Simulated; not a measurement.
The system is Li3MnO4, space group P1.

The cell holds 16 atoms: 6 Li, 2 Mn and 8 O. Its edges and angles: a = 5.707 Å, b = 5.818 Å, c = 5.826 Å, α = 90.6°, β = 60.8°, γ = 60.9°.

```
Li Mn O
1.0
     5.70652    0.00000    0.00000
     2.83143    5.08289    0.00000
     2.84420   -1.65930    4.80642
Li Mn O
6 2 8
Direct
  0.50008 0.99522 0.99945
  0.00008 0.99522 0.99945
  0.00570 0.49982 0.00272
  0.50570 0.49982 0.00272
  0.50450 0.50121 0.50009
  0.00450 0.50121 0.50009
  0.00013 0.00067 0.50252
  0.50013 0.00067 0.50252
  0.47256 0.77892 0.27747
  0.97256 0.77892 0.27747
  0.00103 0.22987 0.27281
  0.50103 0.22987 0.27281
  0.52568 0.22481 0.72862
  0.02568 0.22481 0.72862
  0.50053 0.76972 0.73166
  0.00053 0.76972 0.73166
```

Method: PBEsol with U = 4 eV on Mn d; plane-wave spin-polarised DFT, collinear, default PAW files, self-consistent single point. Run with cutoff 420 eV, 7×6×6 k-mesh, Fermi-Dirac occupations, smearing width 0.05 eV, search for lower states off, initial order antiferro q=(1/2,1/2,1/2) +-, supercell matrix ([2, 0, 0], [1, 1, 0], [1, 0, 1]), start orbitals matrices of the lowest run so far, PAW set soft 2, starting moments on Mn, summing to 0 μB. Functional: PBEsol with U = 4 eV on Mn d. The cell is a computed entry of a database, at its computed volume; whether it is the phase that this substance takes at low temperature was not checked, so the results belong to this structure alone. The program's own search for lower states was off in the run that this rests on. This state has no gap, for one spin at least.

In doubt: warnings of the run leave room for a lower electronic state, so energies may not be the lowest and differences between runs may mislead.

Predict the site moment.

Opposed moments of equal size cancel, so the cell has no net moment. Symmetry leaves 8 kinds of site among the 16 atoms, and equivalent atoms carry values of equal size. Of the site moment by atom, the largest in size is 2.62 μB, on Mn7.

Site moment by atom:

```tsv
atom	site moment (μB)
Li1	0.00
Li2	0.00
Li3	-0.01
Li4	0.01
Li5	0.00
Li6	0.00
Mn7	2.62
Mn8	-2.62
O9	0.00
O10	0.00
O11	-0.02
O12	0.02
O13	0.00
O14	0.00
O15	0.01
O16	-0.01
```

The run (SCF, PBEsol+U, spin-polarised, Li3MnO4, 16 atoms, k-mesh 7×6×6, cutoff 420 eV) took 89 s on 4 threads of Arm Neoverse V1, shared host.

[Logs and program files are shortened in this print: banners, set-up blocks, solver, clock and traceback lines can be left out without a mark of their own.]

[Logs are printed without paths, hosts, clocks, repeated set-up lines and the standing remarks that a program may print on its own settings, such as how far it seeks lower states.]

[Hosts, paths, dates, database ids (printed as entryN), source tags and the programs' standing remarks are cut or masked in the printed files.]

[Where a cell is said to come from a database of computed structures, the database is the Materials Project.]
